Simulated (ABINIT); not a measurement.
# RbCl (Pm-3m): G0W0 in ABINIT against the k mesh, part 2 of 2

Wanted: the cheapest k mesh that holds the gap of RbCl (Pm-3m).

ABINIT 10.8.3; LDA and many-body steps on it, plane waves. Known limits of the many-body steps: not at the basis limit; no spin-orbit coupling; coarse k mesh.

So far. Step 4 (Empty states on the mesh, 4×4×4 mesh, 37 bands): On this mesh the gap is 4.523 eV. Step 5 (Screening, 1×1×1 mesh, 33 bands, screening to 106.1 eV): Local fields lower ε∞ by 13 %. On a Γ-centred mesh this coarse the value itself is usually too large, while a short band sum pulls it down.

### 8. 2×2×2

The self-energy is evaluated for the states that the input lists, and the levels follow from it, in one-shot runs by the linearised quasiparticle equation.

This step: G0W0 on LDA, plane waves, norm-conserving pseudopotentials.

run.abi

```
acell 3*1.0 Angstrom
rprim 
  3.935970510000 0.000000000000 0.000000000000
  0.000000000000 3.935970510000 0.000000000000
  0.000000000000 0.000000000000 3.935970510000
ntypat 2
znucl 37 17
natom 2
typat 1 2
xred 
  0.000000000000 0.000000000000 0.000000000000
  0.500000000000 0.500000000000 0.500000000000
pp_dirpath "pseudos"
pseudos "Rb.upf, Cl.upf"
ecut 24
ngkpt 2 2 2
nshiftk 1
shiftk 0 0 0
kptopt 1
chksymbreak 0
istwfk *1
occopt 1
irdwfk 1
optdriver 4
nband 33
gwcalctyp 0
ecutsigx 24
symsigma 1
nkptgw 2
kptgw 
  0.5000000000 0.5000000000 0.0000000000
  0.0000000000 0.0000000000 0.0000000000
bdgw 
  6 10
  6 11
ecuteps 3.9
irdscr 1
ppmodel 1
indata_prefix "in"
outdata_prefix "out"
tmpdata_prefix "tmp"
```

Command:

```console
$ OMP_NUM_THREADS=1 mpirun -n 4 abinit run.abi > log
```

Numbers of over 12 decimals in the logs are rounded to 6 here.

What it wrote:

```text
.Version 10.8.3 of ABINIT. v10.8.2 released Aug 2026.

 Symmetries : space group Pm -3 m (#221); Bravais cP (primitive cubic)
[... echo of the input left out ...]
== DATASET  1 ==================================================================
-   mpi_nproc: 4, omp_nthreads: 1 (-1 if OMP is not activated)

--- !DatasetInfo
iteration_state: {dtset: 1, }
dimensions: {natom: 2, nkpt: 4, mband: 33, nsppol: 1, nspinor: 1, nspden: 1, mpw: 2360, }
cutoff_energies: {ecut:  24.0, pawecutdg:  -1.0, }
electrons: {nelect:   1.60000000E+01, charge:   0.00000000E+00, occopt:   1.00000000E+00, tsmear:   1.00000000E-02, }

 SIGMA: Calculation of the GW corrections

 Based on a program developped by R.W. Godby, V. Olevano, G. Onida, and L. Reining.
 Incorporated in ABINIT by V. Olevano, G.-M. Rignanese, and M. Torrent.
.Using double precision arithmetic ; gwpc =  8

[... cell and pseudopotentials left out ...]
--------------------------------------------------------------------------------

 ==== K-mesh for the wavefunctions ====
 Number of points in the irreducible wedge :     4
[... list of points left out ...]
 Together with 48 symmetry operations and time-reversal symmetry
 yields     8 points in the full Brillouin Zone.

 ==== Q-mesh for screening function ====
 Number of points in the irreducible wedge :     4
[... list of points left out ...]
 Together with 48 symmetry operations and time-reversal symmetry
 yields     8 points in the full Brillouin Zone.

 vcoul_init : cutoff-mode = AUXILIARY_FUNCTION
 q-points for optical limit:   1
     1)      0.000010    0.000020    0.000030
 setmesh: FFT mesh size selected  =    36x   36x   36
          total number of points  =        46656

 Number of electrons calculated from density =   16.0000; Expected =   16.0000
[...]
number of omega for Sigma on real axis              0
 max omega for Sigma on real axis  [eV]           0.00
 zcut for avoiding poles [eV]                     0.10

 EPSILON^-1 parameters (SCR file):
 dimension of the eps^-1 matrix on file            147
 dimension of the eps^-1 matrix used               147
 number of plane-waves for wavefunctions          2325
 number of bands                                    33
 number of q-points in IBZ                           4
 number of frequencies                               2
 number of real frequencies                          1
 number of imag frequencies                          1

 matrix elements of self-energy operator (all in [eV])

 Perturbative Calculation

--- !SelfEnergy_ee
iteration_state: {dtset: 1, }
kpoint     : [   0.500,    0.500,    0.000, ]
spin       : 1
KS_gap     :    5.838
QP_gap     :    8.759
Delta_QP_KS:    2.921
data: !SigmaeeData |
     Band     E0 <VxcDFT>   SigX SigC(E0)      Z dSigC/dE  Sig(E)    E-E0       E
        6  -1.325 -13.412 -17.767   2.875   0.802  -0.246 -14.599  -1.188  -2.512
        7  -1.325 -13.412 -17.767   2.875   0.802  -0.246 -14.599  -1.188  -2.512
        8  -0.461 -14.135 -18.527   2.962   0.803  -0.245 -15.284  -1.149  -1.609
[...]
--- !SelfEnergy_ee
iteration_state: {dtset: 1, }
kpoint     : [   0.000,    0.000,    0.000, ]
spin       : 1
KS_gap     :    4.620
QP_gap     :    7.351
Delta_QP_KS:    2.731
data: !SigmaeeData |
     Band     E0 <VxcDFT>   SigX SigC(E0)      Z dSigC/dE  Sig(E)    E-E0       E
[...]
10   5.467  -8.181  -3.334  -2.714   0.861  -0.161  -6.344   1.838   7.305
       11   5.467  -8.181  -3.334  -2.714   0.861  -0.161  -6.344   1.838   7.305

== END DATASET(S) ==============================================================
================================================================================

 -outvars: echo values of variables after computation  --------
           etotal      0.0000000000E+00
            nband          33
             nkpt           4
          spgroup         221
 [... the other variables as echoed above ...]

 Calculation completed.
```

Elapsed: 2.5 s, on 4 MPI ranks of Arm Neoverse V2, shared host; peak memory 0.11 GiB.

Numbers from this step:

```yaml
g0w0_gap_on_the_points_computed: 7.261 eV
starting_gap_on_the_mesh: 4.524 eV
k_of_the_valence_top: 0.5, 0.5, 0
k_of_the_conduction_bottom: 0, 0, 0
z_at_the_valence_top: 0.803
z_at_the_conduction_bottom: 0.858
least_direct_g0w0_gap_on_the_computed_points: 7.352 eV
```

The gap on the mesh goes from 4.52 eV to 7.26 eV, a correction of +2.74 eV.

### 9. Screening, 4×4×4 mesh, 33 bands, screening to 106.1 eV

This step: RPA screening on LDA, plane waves, norm-conserving pseudopotentials.

run.abi: that of step 8 with these lines changed.

```diff
@@ -15,3 +15,3 @@
 ecut 24
-ngkpt 2 2 2
+ngkpt 4 4 4
 nshiftk 1
@@ -23,17 +23,8 @@
 irdwfk 1
-optdriver 4
+optdriver 3
 nband 33
-gwcalctyp 0
-ecutsigx 24
-symsigma 1
-nkptgw 2
-kptgw 
-  0.5000000000 0.5000000000 0.0000000000
-  0.0000000000 0.0000000000 0.0000000000
-bdgw 
-  6 10
-  6 11
 ecuteps 3.9
-irdscr 1
-ppmodel 1
+inclvkb 2
+awtr 1
+symchi 1
 indata_prefix "in"
```

What it wrote:

```text
.Version 10.8.3 of ABINIT. v10.8.2 released Aug 2026.

 Symmetries : space group Pm -3 m (#221); Bravais cP (primitive cubic)
[... echo of the input left out ...]
== DATASET  1 ==================================================================
-   mpi_nproc: 4, omp_nthreads: 1 (-1 if OMP is not activated)

--- !DatasetInfo
iteration_state: {dtset: 1, }
dimensions: {natom: 2, nkpt: 10, mband: 33, nsppol: 1, nspinor: 1, nspden: 1, mpw: 2360, }
cutoff_energies: {ecut:  24.0, pawecutdg:  -1.0, }
[...]
--------------------------------------------------------------------------------
[... chi0 elements left out ...]
 For q-point:  0.000010 0.000020 0.000030
  dielectric constant =   2.6132
  dielectric constant without local fields =   3.0644

  Average fulfillment of the sum rule on Im[epsilon] for q-point    1 :     48.17  [%]
[... wings left out ...]
  q-point number  2        q = ( 0.250000, 0.000000, 0.000000) [r.l.u.]
--------------------------------------------------------------------------------
[... chi0 elements left out ...]
  Average fulfillment of the sum rule on Im[epsilon] for q-point    2 :     74.04  [%]

 [... 8 further q-points ...]
```

The job ended after 5.3 s (4 MPI ranks; peak memory 0.45 GiB; 21 s of CPU time).

This step gave:

| Property | Result |
| --- | --- |
| ε∞ with local fields, on this mesh, along the program's q direction | 2.613 |
| the same without local fields | 3.064 |
| plasma frequency | 19.02 eV |
| plane waves in the screening matrix | 147 |

### 10. 4×4×4

This step: G0W0 on LDA, plane waves, norm-conserving pseudopotentials.

run.abi: that of step 9 with these lines changed.

```diff
@@ -23,8 +23,17 @@
 irdwfk 1
-optdriver 3
+optdriver 4
 nband 33
+gwcalctyp 0
+ecutsigx 24
+symsigma 1
+nkptgw 2
+kptgw 
+  0.5000000000 0.5000000000 0.0000000000
+  0.0000000000 0.0000000000 0.0000000000
+bdgw 
+  6 10
+  6 11
 ecuteps 3.9
-inclvkb 2
-awtr 1
-symchi 1
+irdscr 1
+ppmodel 1
 indata_prefix "in"
```

What it wrote:

```text
.Version 10.8.3 of ABINIT. v10.8.2 released Aug 2026.

 Symmetries : space group Pm -3 m (#221); Bravais cP (primitive cubic)
[... echo of the input left out ...]
== DATASET  1 ==================================================================
-   mpi_nproc: 4, omp_nthreads: 1 (-1 if OMP is not activated)

--- !DatasetInfo
iteration_state: {dtset: 1, }
dimensions: {natom: 2, nkpt: 10, mband: 33, nsppol: 1, nspinor: 1, nspden: 1, mpw: 2360, }
cutoff_energies: {ecut:  24.0, pawecutdg:  -1.0, }
[...]
Band     E0 <VxcDFT>   SigX SigC(E0)      Z dSigC/dE  Sig(E)    E-E0       E
[...]
10   5.467  -8.218  -3.517  -2.591   0.869  -0.150  -6.384   1.834   7.301
       11   5.467  -8.218  -3.517  -2.591   0.869  -0.150  -6.384   1.834   7.301

== END DATASET(S) ==============================================================
================================================================================

 -outvars: echo values of variables after computation  --------
           etotal      0.0000000000E+00
            nband          33
             nkpt          10
          spgroup         221
 [... the other variables as echoed above ...]

 Calculation completed.
```

Run time: 3.4 s. Hardware: 4 MPI ranks; peak memory 0.51 GiB.

Numbers from this step:

- G0W0 gap on the points computed: 7.418 eV
- starting gap on the mesh: 4.523 eV
- k of the valence top: 0.5, 0.5, 0
- k of the conduction bottom: 0, 0, 0
- least direct G0W0 gap on the computed points: 7.521 eV

Against the run before, the gap moves by +0.157 eV.

### 11. Side by side

Times are wall times on 4 MPI ranks of Arm Neoverse V2, shared host, good to a factor of about two. A run's time includes the screening step that it read.

| run | mesh | bands | screening cutoff (eV) | DFT gap (eV) | gap on the mesh (eV) | direct (eV) | ε∞ used | time |
| --- | --- | --- | --- | --- | --- | --- | --- | --- |
| 1×1×1 | 1×1×1 | 33 | 106.1 | 4.620 | 5.996 | 5.996 | 6.20 | 3.8 s |
| 2×2×2 | 2×2×2 | 33 | 106.1 | 4.524 | 7.261 | 7.352 | 3.13 | 4.7 s |
| 4×4×4 | 4×4×4 | 33 | 106.1 | 4.523 | 7.418 | 7.521 | 2.61 | 8.7 s |

### 12. Results

- 1×1×1: 5.996 eV
- 2×2×2: 7.261 eV
- 4×4×4: 7.418 eV
- known limits: not at the basis limit; no spin-orbit coupling; coarse k mesh

**Reading.** The setting moved: k mesh. From 1×1×1 to 4×4×4 the gap moves by +1.42 eV, for 2.3 times the time. The last step still moves it by +0.157 eV. Bands and screening cutoff are coupled, so a series along one setting does not show full convergence. Bands and cutoff are finite, so the gap is not at the basis limit. The miss can reach some tenths of an eV and take either sign; the mesh is an error of its own. The 1×1×1 mesh is coarse for this cell, which bears on the long-range parts of exchange and screening. The many-body steps are scalar-relativistic: spin-orbit coupling is not in them.

[Paths, hosts, dates, memory and timing lines, banners, echoed tables and standing remarks are left out of the program output.]

[Logs are printed without paths, hosts, clocks, repeated set-up lines and the standing remarks that a program may print on its own settings, such as how far it seeks lower states.]

[Runs of the session that timed out or met a known fault of the program may be left out.]

[Hosts, paths, dates, database ids (printed as entryN), source tags and the programs' standing remarks are cut or masked in the printed files.]

[G0W0 gaps are taken among the corrected bands and points alone; a level outside them can change the order at an edge.]

[Where the unnamed code stands beside ABINIT at settings called matched, ABINIT's density can come from a denser mesh and the files from another edition; pairs whose starting gaps differed by over 0.03 eV were left out, so agreement reads better than it is.]
